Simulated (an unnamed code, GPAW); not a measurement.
**Polarisability and absorbance of two-dimensional Te2Au (model structure)**

A sheet has no bulk dielectric constant, so the results for Te2Au (model structure) are given per area. The structure is a model built here, which may or may not match a known phase. The cell is first relaxed with the unnamed code.

Calculated with GPAW 26.7.0; DFT, RPBE, plane-wave PAW (GPAW data sets), scalar-relativistic, RPA, optical limit.

## Step 1: Set-up

The cell holds 3 atoms: 1 Au and 2 Te. Cell: a = 4.029 Å, b = 4.029 Å, c = 29.452 Å, α = 90.0°, β = 90.0°, γ = 120.0°. All Cu replaced by Au in a single layer of CuTe2. Vacuum lies along c. The height across the vacuum is the one that the program set for its solve, not the one typed.

## Step 2: Relaxation

The structure was built or cut out here, so it is relaxed before any spectrum is computed.

This step: DFT, RPBE, plane-wave PAW, default files, scalar-relativistic, relaxation (unnamed code).

Input file input.yaml:

```yaml
crystal:
  lattice:
    - [4.0289933218, -5.8e-09, 0.0]
    - [-2.0144966559, 3.4892105713, 0.0]
    - [0.0, 0.0, 18.80137637]
  atoms:
    - { symbol: Au, position: [0.3333333333, 0.6666666667, 0.5] }
    - { symbol: Te, position: [0.0, 0.0, 0.57515659] }
    - { symbol: Te, position: [0.6666666667, 0.3333333333, 0.42484341] }
  periodic: [true, true, false]
kpoints:
  mp_grid: { grid: [7, 7, 1] }
scf:
  occupations: { method: fermi_dirac, width: 0.05 }
hamiltonian:
  xc: rpbe
output:
  forces: true
  stress: true
relax:
  f_tol: 0.02
  max_steps: 50
  cell: {}
```

Started as:

```
> dft run input.yaml --threads 1 --pin off --max-ram 4096MiB --backend cpu --events-out ev --progress --plain --runs-dir out
```

Numbers of over 12 decimals in the logs are rounded to 6 here.

The program printed:

```text
Warning: crystal.periodic: the lattice vector that does not repeat stood 0.000° off the slab's normal, 18.801 Å along it as the deck builds it. The run solves the slab on a vector along the normal, 29.452 Å long, with every atom where it was (on the deck's vector they left 15.98 Å outside them, and the widest stretch free of ions among them is 1.41 Å). A fractional position that the run reports is one of the run's ce [...]
crystal.periodic: the lattice vector that does not repeat stood 0.000° off the slab's normal, 18.801 Å along it as the deck builds it. The run solves the slab on a vector along the normal, 29.452 Å long, with every atom where it was (on the deck's vector they left 15.98 Å outside them, and the widest stretch free of ions among them is 1.41 Å). A fractional position that the run reports is one of the run's cell, which [...]
Engine: dft, aarch64-unknown-linux-gnu
Pseudopotentials: kind: paw
Pseudopotential: Au, paw, valence charge 19, recommended cutoff 420 eV (normal), Au.paw
Pseudopotential: Te, paw, valence charge 16, recommended cutoff 420 eV (normal), Te.paw
Functional definition: RPBE
  parameter kappa = 0.804
  parameter beta = 0.066725
  exchange = rpbe_x(kappa = kappa, mu = beta*pi^2/3)
  correlation = pbe_c(beta = beta)
Crystal: 3 atoms, lattice volume = 414.039 Å³
Basis set: ecut = 420 eV, 8103 PW (Γ), exchange–correlation on 54×54×400 points (8 copies of the dense FFT grid, shifted against one another)
Bands: 31, of which v1, the nominal top of the filled ones, is band 26 counted from 1 (25 counted from 0)
Symmetry: 12 space group operations
Space group: P-3m1 (ITA 164), of the structure as read, at distance tolerance 7.5e-5 Å
k-points: 8 of 49
Non-local potential: Au, projectors of the file, l = 0: 3, l = 1: 2, l = 2: 2, l = 3: 1
Non-local potential: Te, projectors of the file, l = 0: 2, l = 1: 2, l = 2: 2, l = 3: 2
PAW form: soft (Blöchl's): semilocal exchange-correlation on the pseudo side does not see the compensation charge
PAW frozen core: Au, regenerated for the run's functional, and the local potential with it (the file was generated under x = pbe(κ = 0.804, μ = 0.219515), c = pbe(β = 0.066725))
PAW frozen core: Te, regenerated for the run's functional, and the local potential with it (the file was generated under x = pbe(κ = 0.804, μ = 0.219515), c = pbe(β = 0.066725))
PAW one-centre angular grid: Au, 590 points (default); XC on 64 Gauss nodes
PAW one-centre angular grid: Te, 590 points (default); XC on 64 Gauss nodes
Initial density: superposition of atomic densities (neutral atoms: chi_scale 0, normalization atom), corrected by the library's trained network
Initial wavefunctions: pseudopotential atomic-orbital guess
Functional: x = rpbe, c = pbe(β = 0.066725)
SCF iter   1: F=—  HF=-27140.578999 eV  |F-HF|=—  |Δ(HF+E_count)|=         —  Δρ=9.55e-4  dr2=4.23e-3  ethr=1.77e-3  ⟨swp⟩=15.5  Hψ=1779  notcnv=0
preconditioner: auto → LDOS  [metal: Δε(μ)=0.099 eV  Ē_g=9.185 eV  σ=0.050 eV  W_gap=0.44  n_scr=60 (ndim 8)  ℏωp=8.8 eV  f_vac=0.766  D(μ)=3.71/eV (n_scr^D=10)  β→1.0]
SCF iter   2: F=—  HF=-27140.577207 eV  |F-HF|=—  |Δ(HF+E_count)|=   1.79e-3  Δρ=4.83e-4  dr2=9.46e-4  ethr=8.30e-6  ⟨swp⟩=4.1  Hψ=787  notcnv=0
SCF iter   3: F=—  HF=-27140.577176 eV  |F-HF|=—  |Δ(HF+E_count)|=   3.18e-5  Δρ=1.84e-4  dr2=2.80e-4  ethr=1.86e-6  ⟨swp⟩=2.9  Hψ=516  notcnv=0
SCF iter   4: F=—  HF=-27140.577170 eV  |F-HF|=—  |Δ(HF+E_count)|=   5.90e-6  Δρ=6.13e-5  dr2=2.63e-5  ethr=5.50e-7  ⟨swp⟩=2.9  Hψ=481  notcnv=0
SCF iter   5: F=—  HF=-27140.577159 eV  |F-HF|=—  |Δ(HF+E_count)|=   1.08e-5  Δρ=1.99e-5  dr2=4.86e-6  ethr=5.15e-8  ⟨swp⟩=2.9  Hψ=503  notcnv=0
SCF iter   6: F=—  HF=-27140.577161 eV  |F-HF|=—  |Δ(HF+E_count)|=   2.42e-6  Δρ=5.10e-6  dr2=2.26e-7  ethr=9.54e-9  ⟨swp⟩=3.9  Hψ=533  notcnv=0
SCF iter   7: F=-27140.577162 eV  HF=-27140.577162 eV  |F-HF|=7.85e-8  |Δ(HF+E_count)|=   6.18e-7  Δρ=1.15e-6  dr2=9.55e-9  ethr=1.96e-10  ⟨swp⟩=7.1  Hψ=1075  notcnv=0
SCF 1 converged in 7 iterations: F = -27140.577162 eV  dr2 = 9.55e-9
  greatest PAW one-centre occupation: 1.000 electrons in one spin orbital (limit 2), on the Au atom at site 0 (counted from 0), in its partial waves of l = 0
relax step   1: F+E_penalty+E_count = -27140.57716210 eV  Δ(F+E_penalty+E_count) = +0.000e0 eV  max|allowed force component| = 1.445e0 eV/Å  Δτ_max = 0.0000 Å  P = +4.513 N/m  Ω = 414.039 Å³  fix = [c, alpha, beta]  reactions: c +0.000 N/m  (7 SCF iters, dr2 threshold 1.00e-7 eV, accepted)
Crystal: 3 atoms, lattice volume = 420.522 Å³
Basis set: ecut = 420 eV, 8199 PW (Γ), exchange–correlation on 54×54×400 points (8 copies of the dense FFT grid, shifted against one another)
Initial density: handed on by an earlier stage of this run
Initial wavefunctions: those handed on with the density
iter 1 solved again at ethr=1.76e-4 eV; its pass at ethr=3.10e-3 eV (dr2=9.00e-2 eV) is discarded
SCF iter   1: F=—  HF=-27140.811989 eV  |F-HF|=—  |Δ(HF+E_count)|=         —  Δρ=3.92e-3  dr2=9.43e-2  ethr=1.76e-4  ⟨swp⟩=2.2  Hψ=1879  notcnv=0
preconditioner: auto → LDOS  [insulator: Δε(μ)=0.228 eV  Ē_g=8.633 eV  σ=0.050 eV  W_gap=0.81  n_scr=58 (ndim 8)  ℏωp=8.7 eV  f_vac=0.752  D(μ)=2.11/eV (n_scr^D=8)  ε∞_Penn≈2.0  β→1.0]
SCF iter   2: F=—  HF=-27140.800996 eV  |F-HF|=—  |Δ(HF+E_count)|=   1.10e-2  Δρ=1.54e-3  dr2=1.13e-2  ethr=1.76e-4  ⟨swp⟩=4.6  Hψ=647  notcnv=0
SCF iter   3: F=—  HF=-27140.801570 eV  |F-HF|=—  |Δ(HF+E_count)|=   5.74e-4  Δρ=8.09e-4  dr2=5.17e-3  ethr=2.22e-5  ⟨swp⟩=3.4  Hψ=593  notcnv=0
SCF iter   4: F=—  HF=-27140.800562 eV  |F-HF|=—  |Δ(HF+E_count)|=   1.01e-3  Δρ=2.94e-4  dr2=7.02e-4  ethr=1.01e-5  ⟨swp⟩=3.8  Hψ=540  notcnv=0
SCF iter   5: F=—  HF=-27140.800398 eV  |F-HF|=—  |Δ(HF+E_count)|=   1.65e-4  Δρ=6.75e-5  dr2=4.65e-5  ethr=1.38e-6  ⟨swp⟩=2.2  Hψ=413  notcnv=0
SCF iter   6: F=—  HF=-27140.800382 eV  |F-HF|=—  |Δ(HF+E_count)|=   1.58e-5  Δρ=9.39e-6  dr2=6.18e-7  ethr=9.13e-8  ⟨swp⟩=3.0  Hψ=476  notcnv=0
SCF iter   7: F=-27140.800382 eV  HF=-27140.800382 eV  |F-HF|=4.43e-8  |Δ(HF+E_count)|=   2.46e-7  Δρ=2.36e-6  dr2=2.13e-8  ethr=5.88e-10  ⟨swp⟩=7.2  Hψ=1096  notcnv=0
SCF 2 converged in 7 iterations: F = -27140.800382 eV  dr2 = 2.13e-8
relax step   2: F+E_penalty+E_count = -27140.80038207 eV  Δ(F+E_penalty+E_count) = -2.232e-1 eV  max|allowed force component| = 2.859e-1 eV/Å  Δτ_max = 0.1950 Å  P = -0.571 N/m  Ω = 420.522 Å³  energy of the carried Pulay correction = -2.862e-4 eV  fix = [c, alpha, beta]  reactions: c -0.000 N/m  (7 SCF iters, dr2 threshold 3.00e-7 eV, accepted)
Crystal: 3 atoms, lattice volume = 421.867 Å³
Basis set: ecut = 420 eV, 8211 PW (Γ), exchange–correlation on 54×54×400 points (8 copies of the dense FFT grid, shifted against one another)
iter 1 solved again at ethr=3.60e-6 eV; its pass at ethr=3.10e-3 eV (dr2=1.84e-3 eV) is discarded
SCF iter   1: F=—  HF=-27140.812929 eV  |F-HF|=—  |Δ(HF+E_count)|=         —  Δρ=6.63e-4  dr2=1.84e-3  ethr=3.60e-6  ⟨swp⟩=4.0  Hψ=1663  notcnv=0
preconditioner: auto → LDOS  [insulator: Δε(μ)=0.232 eV  Ē_g=8.615 eV  σ=0.050 eV  W_gap=0.81  n_scr=58 (ndim 8)  ℏωp=8.7 eV  f_vac=0.757  D(μ)=2.17/eV (n_scr^D=8)  ε∞_Penn≈2.0  β→1.0]
SCF iter   2: F=—  HF=-27140.812697 eV  |F-HF|=—  |Δ(HF+E_count)|=   2.33e-4  Δρ=2.17e-4  dr2=2.71e-4  ethr=3.60e-6  ⟨swp⟩=3.0  Hψ=491  notcnv=0
SCF iter   3: F=—  HF=-27140.812734 eV  |F-HF|=—  |Δ(HF+E_count)|=   3.77e-5  Δρ=1.13e-4  dr2=1.01e-4  ethr=5.31e-7  ⟨swp⟩=3.1  Hψ=554  notcnv=0
SCF iter   4: F=—  HF=-27140.812718 eV  |F-HF|=—  |Δ(HF+E_count)|=   1.63e-5  Δρ=3.52e-5  dr2=1.12e-5  ethr=1.98e-7  ⟨swp⟩=2.5  Hψ=423  notcnv=0
SCF iter   5: F=—  HF=-27140.812717 eV  |F-HF|=—  |Δ(HF+E_count)|=   1.36e-6  Δρ=7.08e-6  dr2=7.83e-7  ethr=2.20e-8  ⟨swp⟩=3.0  Hψ=495  notcnv=0
SCF iter   6: F=-27140.812717 eV  HF=-27140.812717 eV  |F-HF|=2.81e-9  |Δ(HF+E_count)|=   3.58e-7  Δρ=2.18e-6  dr2=3.41e-8  ethr=5.88e-10  ⟨swp⟩=7.1  Hψ=1047  notcnv=0
SCF 3 converged in 6 iterations: F = -27140.812717 eV  dr2 = 3.41e-8
relax step   3: F+E_penalty+E_count = -27140.81271723 eV  Δ(F+E_penalty+E_count) = -1.234e-2 eV  max|allowed force component| = 5.523e-2 eV/Å  Δτ_max = 0.0386 Å  P = -0.065 N/m  Ω = 421.867 Å³  energy of the carried Pulay correction = -3.450e-4 eV  fix = [c, alpha, beta]  reactions: c -0.000 N/m  (6 SCF iters, dr2 threshold 3.00e-7 eV, accepted)
[...]
relax step   4: F+E_penalty+E_count = -27140.81321158 eV  Δ(F+E_penalty+E_count) = -4.944e-4 eV  max|allowed force component| = 4.124e-3 eV/Å  Δτ_max = 0.0108 Å  P = +0.041 N/m  Ω = 422.718 Å³  energy of the carried Pulay correction = -3.821e-4 eV  fix = [c, alpha, beta]  reactions: c +0.000 N/m  (5 SCF iters, dr2 threshold 1.91e-7 eV, accepted)
Basis set: ecut = 420 eV, 8247 PW (Γ), exchange–correlation on 60×60×400 points (8 copies of the dense FFT grid, shifted against one another)
Initial wavefunctions: pseudopotential atomic-orbital guess (no wavefunctions were taken with the density)
iter 1 solved again at ethr=1.69e-6 eV; its pass at ethr=3.10e-3 eV (dr2=8.62e-4 eV) is discarded
SCF iter   1: F=—  HF=-27140.809488 eV  |F-HF|=—  |Δ(HF+E_count)|=         —  Δρ=9.93e-5  dr2=1.85e-6  ethr=1.69e-6  ⟨swp⟩=5.1  Hψ=2448  notcnv=0
eigensolver tolerance schedule: the retry pair's looser diagonalisation over-reported the residual by 465.61 of it (diagonalisation noise at 0.34 of the residual, at the tolerance the schedule requests for it); recorded, not acted on — ethr = c·dr2/N_el stays at c = 1.0e-1
preconditioner: auto → LDOS  [insulator: Δε(μ)=0.216 eV  Ē_g=8.635 eV  σ=0.050 eV  W_gap=0.78  n_scr=58 (ndim 8)  ℏωp=8.7 eV  f_vac=0.757  D(μ)=2.33/eV (n_scr^D=8)  ε∞_Penn≈2.0  β→1.0]
SCF iter   2: F=—  HF=-27140.813576 eV  |F-HF|=—  |Δ(HF+E_count)|=   4.09e-3  Δρ=6.30e-6  dr2=9.39e-7  ethr=3.62e-9  ⟨swp⟩=4.9  Hψ=778  notcnv=0
SCF iter   3: F=—  HF=-27140.813548 eV  |F-HF|=—  |Δ(HF+E_count)|=   2.77e-5  Δρ=4.09e-6  dr2=6.52e-8  ethr=1.84e-9  ⟨swp⟩=3.0  Hψ=395  notcnv=0
SCF iter   4: F=—  HF=-27140.813573 eV  |F-HF|=—  |Δ(HF+E_count)|=   2.48e-5  Δρ=2.15e-6  dr2=2.53e-8  ethr=1.28e-10  ⟨swp⟩=3.5  Hψ=581  notcnv=0
SCF iter   5: F=—  HF=-27140.813573 eV  |F-HF|=—  |Δ(HF+E_count)|=   9.24e-8  Δρ=2.00e-7  dr2=9.21e-10  ethr=4.96e-11  ⟨swp⟩=2.8  Hψ=430  notcnv=0
SCF iter   6: F=—  HF=-27140.813573 eV  |F-HF|=—  |Δ(HF+E_count)|=   1.11e-8  Δρ=1.03e-7  dr2=6.04e-11  ethr=1.81e-12  ⟨swp⟩=4.0  Hψ=504  notcnv=0
SCF iter   7: F=-27140.813573 eV  HF=-27140.813573 eV  |F-HF|=3.50e-9  |Δ(HF+E_count)|=   3.52e-8  Δρ=3.02e-8  dr2=6.08e-12  ethr=1.00e-12  ⟨swp⟩=9.8  Hψ=1447  notcnv=0
SCF 5 converged in 7 iterations: F = -27140.813573 eV  dr2 = 6.08e-12
relax step   5: F+E_penalty+E_count = -27140.81357314 eV  Δ(F+E_penalty+E_count) = -3.616e-4 eV  max|allowed force component| = 4.072e-3 eV/Å  Δτ_max = 0.0000 Å  P = +0.039 N/m  Ω = 422.718 Å³  fix = [c, alpha, beta]  reactions: c +0.000 N/m  stress off target by 3.87e-2 N/m on what of the cell is left free  SCF on the basis re-selected at this cell (its energy is not comparable with the rows above)  (7 SCF iters)
basis re-selected at this cell: Δ(F+E_penalty+E_count) = -3.616e-4 eV, ΔP = -0.002 N/m vs the last step (what re-selecting the basis moved, of the pressure what is left beyond the Pulay correction that the steps carried, after the strain that the cell walked since its last selection, with what the two solves' SCF thresholds leave and, on support functions, any second-order correction that the steps lacked; it is no measure of the basis error at this ecutwfc). The dense FFT grid was sized anew with the basis: this SCF ran on 30×30×200 points, the steps before it on 27×27×200, so part of this shift can come from that change (see relax.cell in the input reference). [rest of the remark cut]
SCF converged after 7 iterations
Free energy (F): -27140.813573 eV
Harris-Foulkes:  -27140.813573 eV  (|F-HF|=3.50e-9)
Internal energy: -27140.790669 eV  (E = F + TS)
E sigma→0 (E₀):  -27140.802121 eV
Entropy (-TS):   -0.022904 eV (-7.635 meV/atom)
Fermi energy:    -4.566551 eV
--- Per-component energies (eV) ---
  E_band       = -1652.806626
  E_kinetic    = 961.112790
  E_local      = -100538.518060  (includes V_loc(G=0)·N_el)
  E_nonlocal   = -550.963015
  E_hartree    = 50036.905495
  E_xc         = -475.402301
  E_vxc        = -480.603506  (∫ρ·V_xc dr)
  E_paw        = -19061.759323  (= ΣΔE_a)
  E_vpaw       = -1117.646659  (= ΣTr[D̂ρ^β])
  E_aug_tail   = 0.001014  (compensation charges beyond the density's cutoff)
  E_ewald      = 42487.957905
  E_core_change = -0.125173  (= ΣΔE_core)
  E_smearing   = -0.022904  (= −TS)
  E_closure    = -0.000000  (closes the sum)
  Σ components = -27140.813573   (vs F -27140.813573, Δ=0.00e0)
--- Forces (eV/Å), atoms counted from 1 ---
  atom   1  Au    -0.00000000     0.00000000     0.00000000
  atom   2  Te    -0.00000000     0.00000000     0.00407162
  atom   3  Te     0.00000000    -0.00000000    -0.00407162
  max |Σ_I F_I| component: 8.67e-19 eV/Å
--- 2D stress c σ (N/m, compression-positive) ---
        0.038748       0.000000      -0.000000
        0.000000       0.038748       0.000000
       -0.000000       0.000000       0.000000
  P = ½ c Tr σ = 0.0387 N/m
--- Relaxed structure (4 steps of the walk, 4 accepted, 1 SCFs on fresh bases) ---
  F+E_penalty+E_count = -27140.81357314 eV   max|allowed force component| = 4.072e-3 eV/Å   (the final SCF, on the basis selected at the relaxed cell)
  cell:  # Å, volume = 422.7179 Å³
    - [4.071001, -5.8470857978710805e-9, 0]
    - [-2.035500, 3.525590, 0]
    - [0, 0, 29.452189]
  atoms:
    - { symbol: Au, position: [0.333333, 0.666667, 0.319185] }
    - { symbol: Te, position: [0, -2.3149582571387085e-18, 0.372103] }
    - { symbol: Te, position: [0.666667, 0.333333, 0.266267] }
```

Run time: 28 s. Hardware: 1 thread of Arm Neoverse V2, shared host; peak memory 0.57 GiB.

With the open boundary the program solves in a cell lengthened to 29.5 Å along the normal; volumes below are of that cell.

The steps of the relaxation:

| step | energy less that of the first step (eV) | largest force component (eV/Å) | volume (Å³) |
| --- | --- | --- | --- |
| 1 | 0.0000 | 1.4448 | 414.04 |
| 2 | -0.2232 | 0.2859 | 420.52 |
| 3 | -0.2356 | 0.0552 | 421.87 |
| 4 | -0.2360 | 0.0041 | 422.72 |
| 5* | -0.2364 | 0.0041 | 422.72 |

Relaxation steps marked * repeat the geometry before them on a plane-wave basis chosen anew for their cell, so energy and pressure can jump there.

Forces are held to the 12 operations that the run works with; a distortion that breaks them can't arise in this run.

```csv
cell as run,before,after,change
a (Å),4.029,4.071,+1.0 %
b (Å),4.029,4.071,+1.0 %
```

The atoms that moved most (Å, along periodic axes as changes of fractional coordinates times the final cell, across vacuum about the mean position):

```
atom     dx     dy      dz  length
 Te3  0.000  0.000  -0.146   0.146
 Te2  0.000  0.000   0.146   0.146
```

The relaxed structure:

```cif
data_structure
_symmetry_space_group_name_H-M 'P 1'
_symmetry_Int_Tables_number 1
_cell_length_a 4.0710
_cell_length_b 4.0710
_cell_length_c 29.4522
_cell_angle_alpha 90.000
_cell_angle_beta 90.000
_cell_angle_gamma 120.000
_cell_volume 422.72
loop_
_atom_site_label
_atom_site_type_symbol
_atom_site_fract_x
_atom_site_fract_y
_atom_site_fract_z
_atom_site_occupancy
Au1 Au 0.33333 0.66667 0.31918 1
Te2 Te 0.00000 0.00000 0.37210 1
Te3 Te 0.66667 0.33333 0.26627 1
```

The relaxation ends with a largest force component of 0.0041 eV/Å.

[end of part 1 of 2]

[Machine, clock and banner lines and Python warnings are left out of the logs.]

[Logs are printed without paths, hosts, clocks, repeated set-up lines and the standing remarks that a program may print on its own settings, such as how far it seeks lower states.]

[Hosts, paths, dates, database ids (printed as entryN), source tags and the programs' standing remarks are cut or masked in the printed files.]
